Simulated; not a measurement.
# P_B in BP (F-43m), charge −2, part 2 of 2

Wanted: the geometry of P_B at charge −2 in BP (F-43m), and the states that it brings. We take a cell of 54 host atoms with 1 B taken out and 1 P put in.

Plane-wave PAW DFT, r2SCAN; relaxation and single points of a defect supercell at fixed charge in a uniform background.

So far: Set-up; Relaxing the atoms, r2SCAN.

### 3. Single point

Level of this step: plane-wave PAW DFT, r2SCAN; single point of a charged defect supercell on the structure relaxed with r2SCAN.

This run also reports how far each state near the gap is spread, and the spin density at the nuclei.

Contents of qm2_M2.point/input.yaml:

```yaml
crystal:
  checkpoint: "../qm2_M2.relax.run"
  host: checkpoint
total_charge: -2
basis:
  ecutwfc: 500
  xc_grid: 2
hamiltonian:
  xc: r2scan
kpoints:
  mp_grid: { grid: [2, 2, 2], shift: [0.5, 0.5, 0.5] }
magnetization:
  spin_polarized: true
  initial_magnetization: 2
  spin_locking: { lock_magnetization: hard }
scf:
  occupations: { method: fixed }
  max_iter: 60
output:
  forces: true
  eigenvalues: true
  charged_corrections:
    epsilon: 9.31
    static_epsilon: 9.42
    defect_position: [0.666667, 0.333333, 0.666667]
  eigenstates: { localisation: true }
  populations: true
  efg: {}
checkpoint:
  read: "../qm2_M2.relax.run"
  write: "../qm2_M2.point.run"
  compress: false
  write_wavefunctions: false
  write_every: 100000
```

Command:

```sh
> dft run input.yaml --threads 4 --pin off --max-ram 7536MiB --backend cpu --events-out ev --progress --plain --runs-dir out
```

Numbers of over 12 decimals in the logs are rounded to 6 here.

Output:

```text
[...]
crystal.checkpoint: the structure is that of <dir>, a `relax` run, at its step 8: its result, under r2scan at a charge of -2 e; 54 atoms read, 0 with a starting moment; crystal.structure_sha256 for this input is
[...]
Crystal: 54 atoms, lattice volume = 630.197 Å³
Basis set: ecut = 500 eV, 16049 PW (Γ), exchange–correlation on 144×144×144 points (8 copies of the dense FFT grid, shifted against one another)
Bands: 165, of which v1, the nominal top of the filled ones, is band 110 counted from 1 (109 counted from 0)
Symmetry: 1 space group operations
[...]
k-points: 4 of 8 (time reversal used)
[...]
Stability of the state it starts from, as read at its close in the collinear treatment: not read, because the mixer in use, unlike msr1, does not test its closes by its own steps (another_mixer); its run was given moments
Starting moments: Σ|m| = 2 μB on 54 of 54 sites; this step starts from the density that it was given
[...]
SCF iter   1: F=—  HF=-25326.397236 eV  |F-HF|=—  |Δ(HF+E_count)|=         —  Δρ=5.45e-7 (↑5.45e-7 ↓5.40e-7)  dr2=6.58e-9  dr2_τ=3.65e-11  dr2_m=8.80e-12  M=2.000 μB ∫|m|=2.017 μB  β_m=1.20  ethr=9.49e-12  ⟨swp⟩=3.0  Hψ=3106  notcnv=0
[...]
SCF iter   2: F=-25326.397236 eV  HF=-25326.397236 eV  |F-HF|=1.46e-9  |Δ(HF+E_count)|=   1.06e-9  Δρ=4.19e-7 (↑4.19e-7 ↓4.15e-7)  dr2=3.88e-9  dr2_τ=2.04e-11  dr2_m=1.73e-12  M=2.000 μB ∫|m|=2.017 μB  ethr=2.99e-12  ⟨swp⟩=2.0  Hψ=2232  notcnv=0
SCF 1 converged in 2 iterations: F = -25326.397236 eV  dr2 = 3.88e-9
[...]
this state was not tested for a lower state beside it, because the mixer in use, unlike msr1, does not test its closes by its own steps (another_mixer; see scf.mixing.algorithm and scf.lower_state_search)
SCF converged after 2 iterations
Magnetization: 2.0000 μB (111.0000 up, 109.0000 down)
Absolute magnetization: 2.0183 μB (∫|ρ↑−ρ↓|, with the PAW one-centre terms)
[...]
Per-site moments (μB) at R_I (Å): [(0.0057007, 0.809268), (0.00810614, 0.804058), (0.00470334, 0.809154), [... 51 left out ...]
Free energy (F): -25326.397236 eV
[...]
Internal energy: -25326.397236 eV  (E = F + TS)
E sigma→0 (E₀):  -25326.397236 eV
Fermi energy:    11.365123 (↑ 11.657497, ↓ 10.871087) eV
[...]
--- Forces (eV/Å), atoms counted from 1 ---
  atom   1  B     -0.00177955    -0.00290585    -0.00095696
  atom   2  P     -0.00189814     0.00037886    -0.00300316
  [... 19 atoms left out ...]
  atom  22  P     -0.00126159    -0.00574660    -0.01352844
  [... 1 atom left out ...]
  atom  24  P     -0.00188773    -0.00124416     0.00137341
  atom  25  B     -0.00016619    -0.00570897    -0.00207406
  [... 2 atoms left out ...]
  atom  28  P      0.00677615    -0.00768361     0.00825814
  atom  29  B      0.00152246    -0.00213133    -0.00071407
  [... 7 atoms left out ...]
  atom  37  B     -0.00148146     0.00369785    -0.00388806
  [... 2 atoms left out ...]
  atom  40  P     -0.01202786     0.01859627     0.01980904
  atom  41  B     -0.00180717     0.00386462    -0.00091516
  [... 3 atoms left out ...]
  atom  45  B     -0.00411768    -0.00356665     0.00093907
  [... 1 atom left out ...]
  atom  47  P      0.01675229     0.00520398    -0.00691044
  [... 7 atoms left out ...]
  max |Σ_I F_I| component: 1.62e-3 eV/Å
--- PAW observables at the nuclei: V_zz in 10²¹ V/m², potentials from the cell's mean, atoms counted from 1 ---
  [... 42 lines on atoms farther from the defect left out ...]
  atom  22  P  V_zz =    +5.164370   η = 0.0035   by run symmetry: allowed
            electrostatic potential = -1495.261862 V   contact ρ = 15992.232918 e/Å³   contact ρ_s (e/Å³): all electrons +1.444558, valence +1.317974
  [... 2 lines on atoms farther from the defect left out ...]
  atom  24  P  V_zz =    +5.199648   η = 0.0721   by run symmetry: allowed
[...]
atom  25  B  V_zz =    -0.128378   η = 0.9281   by run symmetry: allowed
[...]
atom  28  P  V_zz =    +5.216576   η = 0.0733   by run symmetry: allowed
[...]
atom  29  B  V_zz =    +0.101150   η = 0.2642   by run symmetry: allowed
[...]
atom  37  B  V_zz =    -0.128183   η = 0.9215   by run symmetry: allowed
[...]
atom  40  P  V_zz =    +5.230128   η = 0.0751   by run symmetry: allowed
[...]
atom  41  B  V_zz =    +0.100428   η = 0.2879   by run symmetry: allowed
[...]
atom  45  B  V_zz =    +0.099414   η = 0.2970   by run symmetry: allowed
[...]
atom  47  P  V_zz =    -0.074456   η = 0.4809   by run symmetry: allowed
[...]
--- Charged-cell corrections in eV (Makov–Payne, q = -2.000 e, ε = 9.310 of the electrons, 9.420 with the ions) ---
[...]
E_corr1          = +1.042108  (monopole, q²α_M/2εL)
  F Makov-Payne    = n/a  (the rows are of the electrons' constant alone; dft place-levels tells what screens the charge)
[...]
--- Band table (eV; the first three rows and the last of 8) ---
[...]
[... further k-points left out ...]
--- Löwdin populations: 54 sites ---
  site symbol       q [e]    m [muB]
     0      B      3.7277     0.0154
     1      P      4.2595     0.0214
  [... 19 atoms left out ...]
    21      P      4.3669     0.1582
  [... 1 atom left out ...]
    23      P      4.3381     0.0798
    24      B      3.7445     0.0241
  [... 2 atoms left out ...]
    27      P      4.3369     0.0775
    28      B      3.7456     0.0289
  [... 7 atoms left out ...]
    36      B      3.7446     0.0242
  [... 2 atoms left out ...]
    39      P      4.3359     0.0755
    40      B      3.7458     0.0290
  [... 3 atoms left out ...]
    44      B      3.7461     0.0293
  [... 1 atom left out ...]
    46      P      4.8731     0.3023
  [... 7 atoms left out ...]
  spilling = 0.011443 (of n_electrons = 220.000000)
```

The job ended after 63 s (4 threads of Arm Neoverse V1, shared host; peak memory 3 GiB).

From eigenstates.tsv, first k-point; energies on the run's zero. The participation number counts the atoms that a state is spread over, of 54; bands count from 0.

```
spin  band  energy (eV)  occupation  participation  largest share on  share
down   103        8.139        1.00           53.3               B49   0.02
down   104        8.139        1.00           53.3               B17   0.02
down   105        8.328        1.00           52.9               B21   0.02
down   106        9.081        1.00           53.0               B39   0.02
down   107        9.082        1.00           53.0               B23   0.02
down   108       10.755        1.00           31.6               P47   0.08
down   109       11.073        0.00           45.2               P47   0.07
down   110       11.076        0.00           45.6               P47   0.06
down   111       11.293        0.00           36.4               P47   0.09
down   112       11.407        0.00           45.3               P24   0.04
down   113       11.408        0.00           45.3               P40   0.04
  up   105        8.287        1.00           52.5               B21   0.03
  up   106        9.046        1.00           52.9               B39   0.02
  up   107        9.046        1.00           52.9               B31   0.02
  up   108       10.589        1.00           28.5               P47   0.09
  up   109       10.914        1.00           34.9               P47   0.10
  up   110       10.921        1.00           35.6               P47   0.09
  up   111       11.121        0.00           26.7               P47   0.12
  up   112       11.318        0.00           45.3               P24   0.04
  up   113       11.320        0.00           45.2               P40   0.04
  up   114       11.551        0.00           48.2               P14   0.04
  up   115       11.641        0.00           47.0               P36   0.03
```

Under r2SCAN at the first k-point of a 2×2×2 shifted mesh, the highest filled state is spin up, spread over 36 of 54 atoms, and the lowest empty one, 0.15 eV above it, is spin down, spread over 45 of 54 atoms.

Valence electrons by atom (Löwdin), nearest atoms first, with the excess over far atoms of the same element, which can also hold differences between inequivalent host sites (the log counts sites from 0):

```csv
atom,distance from the centre (Å),electrons,excess
P47,0.03,4.873,0.608
P22,2.17,4.367,0.102
P40,2.17,4.336,0.071
P28,2.18,4.337,0.072
P24,2.18,4.338,0.073
B29,3.23,3.746,0.020
B41,3.23,3.746,0.020
B45,3.23,3.746,0.021
```

The largest moments in the atoms' spheres: P47 0.13, P22 0.06, P24 0.03, P28 0.03, P40 0.03, P20 0.01 μB.

Contact couplings A = (2/3) μ0 ge μB gN μN ρs / (2S h), for each element's most abundant magnetic isotope:

```csv
atom,isotope,distance from the centre (Å),contact spin density (e/Å³),A (MHz)
P47,31P,0.03,3.11,417.3
P22,31P,2.17,1.44,193.8
P24,31P,2.18,0.897,120.4
P28,31P,2.18,0.878,117.8
P40,31P,2.17,0.861,115.5
P20,31P,4.94,0.380,51.0
P34,31P,4.94,0.378,50.7
P4,31P,4.94,0.376,50.4
P32,31P,4.94,0.355,47.6
P2,31P,4.94,0.354,47.5
```

From the caveats of place-levels on the r2SCAN run of this state at a 2×2×2 shifted mesh, each cut to its opening words:

- charge −2 (2 μB): it parts from the run at its places by a charge that spreads by about 1.9 Å along one vector (1.4 Å or more is wide), by its potential at epsilon 9.31, taken [...]
- charge −2 (2 μB): filled levels lie above empty ones at the fixed electron count
- charge −2 (2 μB): flagged: stability check not made

### 4. What came out

```
charge                                                                 : −2
total moment                                                           : 2.00 μB, locked in the input
energy over the lowest state of this charge, uncorrected               : 0.13 eV
energy gained in the first finished relaxation of this state as set up : 3.27 eV, from the randomly displaced start
largest displacement from the ideal sites                              : 0.21 Å
neighbours of P47                                                      : P 2.16, P 2.17, P 2.17, P 2.20, B 3.21, B 3.21, B 3.21, B 3.23, B 3.23, B 3.23, B 3.23, B 3.23, B 3.23, B 3.25 Å
move of P47 off its site                                               : 0.03 Å
highest filled state at the first k-point                              : spin up, spread over 36 of 54 atoms
lowest empty state at the first k-point                                : 0.15 eV above it, spin down, spread over 45 of 54 atoms
```

At charge −2 the cell relaxes by 3.27 eV from its start (a figure that depends in part on that start) in its first finished relaxation; after the last one (r2SCAN) atoms stand up to 0.21 Å from the ideal sites; at the first k-point the highest filled state is spread over 36 of 54 atoms and the lowest empty one lies 0.15 eV above it. place-levels (r2SCAN) holds charge −2 at 0 μB (lowest) and 2 μB (0.10 eV over the lowest), and puts (−1/−2) at 1.46 eV (with band filling) (no change of the lowest state) above the valence top, with a gap of 1.41 eV. Another run of this charge, with another spin or start, lies 0.13 eV lower under r2SCAN at a 2×2×2 shifted mesh, a margin that sampling or further relaxation can turn. The energy fell by 3.268 eV from the randomly displaced start; against the sites as typed, P24 ends farthest off, by 0.21 Å, once the mean shift is taken out. Under r2SCAN the spin or a carrier reads as spread out; as far as it is, those hyperfine couplings shrink as the cell grows and aren't those of a centre alone. Keep in mind: r2SCAN makes the gap too small and tends to spread out bound carriers.

[Logs are printed without paths, hosts, clocks, repeated set-up lines and the standing remarks that a program may print on its own settings, such as how far it seeks lower states.]

[Hosts, paths, dates, database ids (printed as entryN), source tags and the programs' standing remarks are cut or masked in the printed files.]

[A defect's name tells the site on which it was built; relaxed atoms can leave that site.]

[For some hosts the program warned that the k-mesh of the response run may be too coarse for force constants and the static dielectric constant; such warnings are not shown here.]
